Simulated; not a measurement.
## Second-order optical response of Ga2SO (model structure)

How strongly does Ga2SO (model structure) double the frequency of light? The cell was made here by substitution or stacking, whether or not such a phase is known.

Main program and level: unnamed code; DFT, PBE, plane-wave PAW, default files, scalar-relativistic, independent-particle optical response without local fields.

**1. The structure**

The cell holds 4 atoms: 2 Ga, 1 S and 1 O. Its edges and angles: a = 3.325 Å, b = 3.325 Å, c = 32.229 Å, α = 90.0°, β = 90.0°, γ = 60.0°. The S of the upper face replaced by O in a single layer of GaS. Vacuum lies along c. The height across the vacuum is the one that the program set for its solve, not the one typed.

**2. Relaxation**

The structure was built or cut out here, so it is relaxed before any spectrum is computed.

This step: DFT, PBE, plane-wave PAW, default files, scalar-relativistic, relaxation.

input.yaml

```yaml
crystal:
  lattice:
    - [3.32504061, 0.0, 0.0]
    - [1.66252031, 2.87956963, 0.0]
    - [0.0, 0.0, 20.56739631]
  atoms:
    - { symbol: Ga, position: [0.66666667, 0.66666667, 0.55464821] }
    - { symbol: Ga, position: [0.66666667, 0.66666667, 0.44535179] }
    - { symbol: S, position: [0.33333333, 0.33333333, 0.39754954] }
    - { symbol: O, position: [0.0, 0.0, 0.60245046] }
  periodic: [true, true, false]
kpoints:
  mp_grid: { grid: [9, 9, 1] }
scf:
  occupations: { method: fermi_dirac, width: 0.05 }
hamiltonian:
  xc: pbe
  pseudopotentials: { kind: paw }
output:
  forces: true
  stress: true
relax:
  f_tol: 0.02
  max_steps: 50
  cell: {}
```

The run is started by

```bash
dft run input.yaml --threads 4 --pin off --max-ram 8192MiB --backend cpu --events-out ev --progress --plain --runs-dir out
```

Numbers of over 12 decimals in the logs are rounded to 6 here.

What it wrote:

```text
[...]
cell:  # Å, volume = 318.0061 Å³
    - [3.375453, -2.930518349693276e-9, 0]
    - [1.687726, 2.923228, 0]
    - [0, 0, 32.228557]
  atoms:
    - { symbol: Ga, position: [0.666667, 0.666667, 0.362529] }
    - { symbol: Ga, position: [0.666667, 0.666667, 0.285471] }
    - { symbol: S, position: [0.333333, 0.333333, 0.248243] }
    - { symbol: O, position: [-2.422550403003085e-19, -1.4708403167720014e-17, 0.380102] }
[key lines of the parts left out:]
SCF converged after 7 iterations
Free energy (F): -9036.743265 eV
Fermi energy:    -5.359744 eV
P = ½ c Tr σ = 0.0071 N/m
```

It took 16 s on 4 threads of AMD EPYC 7R13 (Zen 3), shared host; peak memory 0.65 GiB; 56 s of CPU time.

With the open boundary the program solves in a cell lengthened to 32.2 Å along the normal; volumes below are of that cell.

Relaxation path:

| step | energy less that of the first step (eV) | largest force component (eV/Å) | volume (Å³) |
| --- | --- | --- | --- |
| 1 | 0.0000 | 5.2319 | 308.58 |
| 2 | -1.1200 | 1.0137 | 321.70 |
| 3 | -1.1851 | 0.2376 | 317.50 |
| 4 | -1.1880 | 0.0504 | 317.50 |
| 5 | -1.1881 | 0.0035 | 317.69 |
| 6* | -1.1912 | 0.0036 | 317.69 |
| 7 | -1.1912 | 0.0006 | 318.01 |
| 8* | -1.1913 | 0.0006 | 318.01 |

Relaxation steps marked * repeat the geometry before them on a plane-wave basis chosen anew for their cell, so energy and pressure can jump there.

Forces are held to the 6 operations that the run works with; a distortion that breaks them can't arise in this run.

| cell as run | before | after | change |
| --- | --- | --- | --- |
| a (Å) | 3.325 | 3.375 | +1.5 % |
| b (Å) | 3.325 | 3.375 | +1.5 % |

The atoms that moved most (Å, along periodic axes as changes of fractional coordinates times the final cell, across vacuum about the mean position):

| atom | dx | dy | dz | length |
| --- | --- | --- | --- | --- |
| Ga1 | 0.000 | 0.000 | 0.276 | 0.276 |
| S3 | 0.000 | 0.000 | -0.176 | 0.176 |
| O4 | 0.000 | 0.000 | -0.141 | 0.141 |
| Ga2 | 0.000 | 0.000 | 0.041 | 0.041 |

The relaxation ends with a largest force component of 5.7e-4 eV/Å.

**3. Ground state and bands**

The self-consistent density comes first; it also tells whether there is a gap, which decides the occupations and the need for a Drude term.

This step: DFT, PBE, plane-wave PAW, default files, scalar-relativistic, ground state.

input.yaml

```yaml
crystal:
  lattice:
    - [3.3754525821, -2.9e-09, 0.0]
    - [1.6877262936, 2.9232276839, 0.0]
    - [0.0, 0.0, 32.2285568518]
  atoms:
    - { symbol: Ga, position: [0.6666666667, 0.6666666667, 0.3625294122] }
    - { symbol: Ga, position: [0.6666666667, 0.6666666667, 0.2854713962] }
    - { symbol: S, position: [0.3333333333, 0.3333333333, 0.2482432811] }
    - { symbol: O, position: [0.0, 0.0, 0.3801020035] }
  periodic: [true, true, false]
kpoints:
  mp_grid: { grid: [9, 9, 1] }
  band_path:
    path:
      - [0.0, 0.0, 0.0]
      - [0.0, -0.5, 0.0]
      - [0.33333333, -0.33333333, 0.0]
      - [0.0, 0.0, 0.0]
    npoints: 20
scf:
  occupations: { method: fermi_dirac, width: 0.05 }
  n_extra_bands: 8
hamiltonian:
  xc: pbe
  pseudopotentials: { kind: paw }
output:
  forces: true
  stress: true
  populations: true
  write_bands: true
  write_density: true
  write_potential: true
  elf: true
  volumetric_format: npy
```

What it wrote:

```text
[...]
Crystal: 4 atoms, lattice volume = 318.006 Å³
Basis set: ecut = 420 eV, 6263 PW (Γ), exchange–correlation on 48×48×432 points (8 copies of the dense FFT grid, shifted against one another)
Bands: 27, of which v1, the nominal top of the filled ones, is band 19 counted from 1 (18 counted from 0)
[...]
k-points: 12 of 81 (time reversal used)
[...]
SCF 1 converged in 10 iterations: F = -9036.743264 eV  dr2 = 1.03e-8
[...]
SCF converged after 10 iterations
[...]
Free energy (F): -9036.743264 eV
[...]
Fermi energy:    -5.359696 eV
[...]
```

The job ended after 8.7 s (4 threads; peak memory 0.79 GiB; 32 s of CPU time).

Read-outs, printed or worked out from the files:

- free energy: -9036.7433 eV
- Fermi energy: -5.360 eV
- gap by band count: 1.378 eV
- electrons: 38
- symmetry operations: 6
- gap on the path: 1.378 eV
- least direct gap on the path: 1.378 eV

There is a gap, 1.38 eV on the path.

**4. Spectrum**

With the density converged, the vertical transitions are summed over the zone.

This step: DFT, PBE, plane-wave PAW, default files, scalar-relativistic, independent-particle optical response without local fields.

input.yaml, the sections that differ from step 3:

```yaml
kpoints:
  mp_grid: { grid: [9, 9, 1] }
scf:
  occupations: { method: fixed }
output:
  optics:
    e_range: [0, 10]
    de: 0.05
    sigma: 0.1
    nscf_kmesh: { grid: [18, 18, 1] }
    bands: { spectra_wanted_up_to: 10 }
# crystal, hamiltonian: as in step 3
```

What it wrote:

```text
[...]
Crystal: 4 atoms, lattice volume = 318.006 Å³
Basis set: ecut = 420 eV, 6263 PW (Γ)
Bands: 23, of which v1, the nominal top of the filled ones, is band 19 counted from 1 (18 counted from 0)
Symmetry: 6 space group operations
[...]
k-points: 12 of 81 (time reversal used)
[...]
SCF iter   1: F=—  HF=-9036.747223 eV  |F-HF|=—  |Δ(HF+E_count)|=         —  Δρ=1.89e-3  dr2=4.28e-2  ethr=1.77e-3  ⟨swp⟩=6.3  Hψ=1378  notcnv=0  defer=23
[...]
SCF iter  12: F=-9036.743299 eV  HF=-9036.743299 eV  |F-HF|=0.00e0  |Δ(HF+E_count)|=  1.20e-10  Δρ=2.87e-8  dr2=2.13e-12  ethr=1.00e-12  ⟨swp⟩=13.2  Hψ=1447  notcnv=0
SCF 1 converged in 12 iterations: F = -9036.743299 eV  dr2 = 2.13e-12
[...]
NSCF: frozen V_eff on 37 k-points
[...]
output.optics: what the bands over the 45 summed would add to eps1, eps2 and the energy-loss function is held between a lower and an upper bound (9 Lanczos steps). eps1, eps2 and their loss function (loss_summed_bands) are given on every row as the summed bands alone make them. Along an axis, on a row where the two bounds hold the loss function to about 1 % of the greater of itself and 0.5 % of |1/eps|, its cell (loss_completed) is given, with the completed eps1 and eps2 that it is formed of (a cell that is left empty reads nan in the table and null in the record). The two bounds hold it so along every axis on all 201 rows up to 10.000 eV. [rest of the remark cut]
SCF converged after 12 iterations
Free energy (F): -9036.743299 eV
[...]
Internal energy: -9036.743299 eV  (E = F + TS)
E sigma→0 (E₀):  -9036.743299 eV
Fermi energy:    -6.068214 eV
[...]
--- Band table (eV; the first three rows and the last of 12) ---
  k-point 0: bands = [... 15 lower, -8.6767, -7.0817, -6.0682, -6.0682, -4.6903, -1.2957 (-1.2957°), -0.4541, -0.1839]
  k-point 1: bands = [... 15 lower, -8.7877, -7.0263, -6.7265, -6.2923, -4.2973, -0.8441 (-0.8442°), -0.3318, -0.0887]
  k-point 2: bands = [... 15 lower, -9.0573, -8.4992, -6.7828, -6.3840, -3.5161, -1.5737, -0.5574, 0.3494]
  k-point 11: bands = [... 15 lower, -10.0960, -8.3358, -8.0328, -6.9917, -2.7113, -1.8449, -1.5772, 0.5035]
  ° read free of the cell's end (the report's vacuum.weakly_bound_levels)
```

Run time: 44 s. Hardware: 4 threads; peak memory 1.3 GiB.

The column dr2 measures how far the density is from self-consistency, as an energy; F and HF (Harris–Foulkes) agree once it is small.

Numbers from this step:

* static polarisability along x: 3.503 Å
* onset (0.5 % absorbance, or the direct gap if higher): 2.291 eV
* strongest absorbance peak: 6.190 eV
* peak absorbance: 25.87 %
* least direct gap on the mesh: 1.378 eV
* bands summed: 45
* spectra valid up to: 14.38 eV
* program's estimate of the k-sum error in Im epsilon: 0.11 %
* electrons in the f-sum: 13.67

The absorbance of the free sheet, E ∥ x or y has structure finer than the step of the table below, so its rows give means over 0.25 eV, whole bins alone (the curve runs from 0 to 10 eV). Peaks (eV: height): 4.200: 14.1, 6.200: 25.8.

Table of absorbance of the free sheet, E ∥ x or y by photon energy; means over each step:

| photon energy (eV) | absorbance of the free sheet, E ∥ x or y (%) |
| --- | --- |
| 1.00 | 0 |
| 1.25 | 0.0615 |
| 1.50 | 0.391 |
| 1.75 | 0.302 |
| 2.00 | 0.214 |
| 2.25 | 0.491 |
| 2.50 | 1.92 |
| 2.75 | 1.78 |
| 3.00 | 2.47 |
| 3.25 | 5.90 |
| 3.50 | 5.94 |
| 3.75 | 5.47 |
| 4.00 | 8.39 |
| 4.25 | 11.8 |
| 4.50 | 6.30 |
| 4.75 | 5.75 |
| 5.00 | 10.0 |
| 5.25 | 16.3 |
| 5.50 | 18.7 |
| 5.75 | 19.7 |
| 6.00 | 22.5 |
| 6.25 | 23.5 |
| 6.50 | 17.4 |
| 6.75 | 15.9 |
| 7.00 | 17.2 |
| 7.25 | 16.5 |
| 7.50 | 14.8 |
| 7.75 | 14.3 |
| 8.00 | 11.5 |
| 8.25 | 10.3 |
| 8.50 | 10.3 |
| 8.75 | 9.39 |
| 9.00 | 10.2 |
| 9.25 | 9.81 |
| 9.50 | 9.65 |
| 9.75 | 8.91 |

**5. Second-order susceptibility**

The static χ(2) follows from first-order wave functions by the 2n+1 theorem, local fields included.

This step: DFT, PBE, plane-wave PAW, default files, scalar-relativistic, static second-order response by perturbation theory.

Changes to input.yaml since step 4:

```diff
@@ -18,8 +18,3 @@
   pseudopotentials: { kind: paw }
-output:
-  optics:
-    e_range: [0, 10]
-    de: 0.05
-    sigma: 0.1
-    nscf_kmesh: { grid: [18, 18, 1] }
-    bands: { spectra_wanted_up_to: 10 }
+dielectric:
+  raman: true
```

What it wrote:

```text
[...]
Crystal: 4 atoms, lattice volume = 318.006 Å³
Basis set: ecut = 420 eV, 6263 PW (Γ), exchange–correlation on 48×48×432 points (8 copies of the dense FFT grid, shifted against one another)
Bands: 23, of which v1, the nominal top of the filled ones, is band 19 counted from 1 (18 counted from 0)
[...]
k-points: 25 of 81 (irreducible under 2 space group operations, time reversal used)
[...]
SCF 1 converged in 11 iterations: F = -9036.743264 eV  dr2 = 5.52e-11
[...]
DFPT response loops at Γ: preconditioner auto → none (the input reference at scf.mixing.eps_inf says where Resta's filter doesn't serve); β = 0.50; Broyden in place of MSR1
[...]
Bands: 20, of which v1, the nominal top of the filled ones, is band 19 counted from 1 (18 counted from 0)
k-points: 171 of 648 (irreducible under 2 space group operations, time reversal used)
[...]
SCF 1 converged in 8 iterations: F = -9036.736749 eV  dr2 = 1.57e-11
[...]
SCF converged after 11 iterations
Free energy (F): -9036.743264 eV
[...]
Fermi energy:    -6.068315 eV
[...]
ε∞ (high-frequency dielectric tensor):
[...]
α∞ (the layer's polarisability for a field applied outside it; Å, Gaussian; ε∞ is over the cell's 32.229 Å):
[...]
solved inside a basis spanned on kpoints, on 18×18×2 k-points: ε∞ is read to err by 7.2e-3, Z* by 1.6e-2 e (field_mesh: kpoints solves on kpoints); Z* is corrected for what the basis lacks
[...]
```

The job ended after 13 min (4 threads; peak memory 3.4 GiB).

Read-outs, printed or worked out from the files:

```
largest chi(2) component at low energy : 20.06 nm pm/V
```

Static second-order susceptibility; symmetry ties some of these components together, cell value times cell height. Chi2, by row:

| component | χ(2) (nm·pm/V) |
| --- | --- |
| xxy | -20.06 |
| xxz | -4.14 |
| yyy | 20.06 |
| yyz | -4.14 |
| zzz | -0.12 |

**6. Summary of results**

```json
{
  "gap on the path": "1.38 eV",
  "least direct gap on the path": "1.38 eV",
  "static polarisability along x": "3.50 Å",
  "onset (0.5 % absorbance, or the direct gap if higher)": "2.29 eV",
  "strongest absorbance peak": "6.19 eV",
  "peak absorbance": "25.9 %",
  "largest chi(2) component at low energy (second-order susceptibility)": "20.1 nm pm/V"
}
```

**Reading.** The largest component at low energy is 20.1 nm pm/V. In the base spectrum excitons and phonon-assisted transitions are missing, and so are local fields; PBE gaps are as a rule too small, which pulls the onset down and the polarisability up. In the base run ε includes the program's bounded estimate of what the bands above those summed add. In the base run the cell is 32.2 Å high, and the in-plane polarisability is (ε − 1) times that height over 4π; a run in another cell uses its own height.

[Logs are printed without paths, hosts, clocks, repeated set-up lines and the standing remarks that a program may print on its own settings, such as how far it seeks lower states.]

[Hosts, paths, dates, database ids (printed as entryN), source tags and the programs' standing remarks are cut or masked in the printed files.]
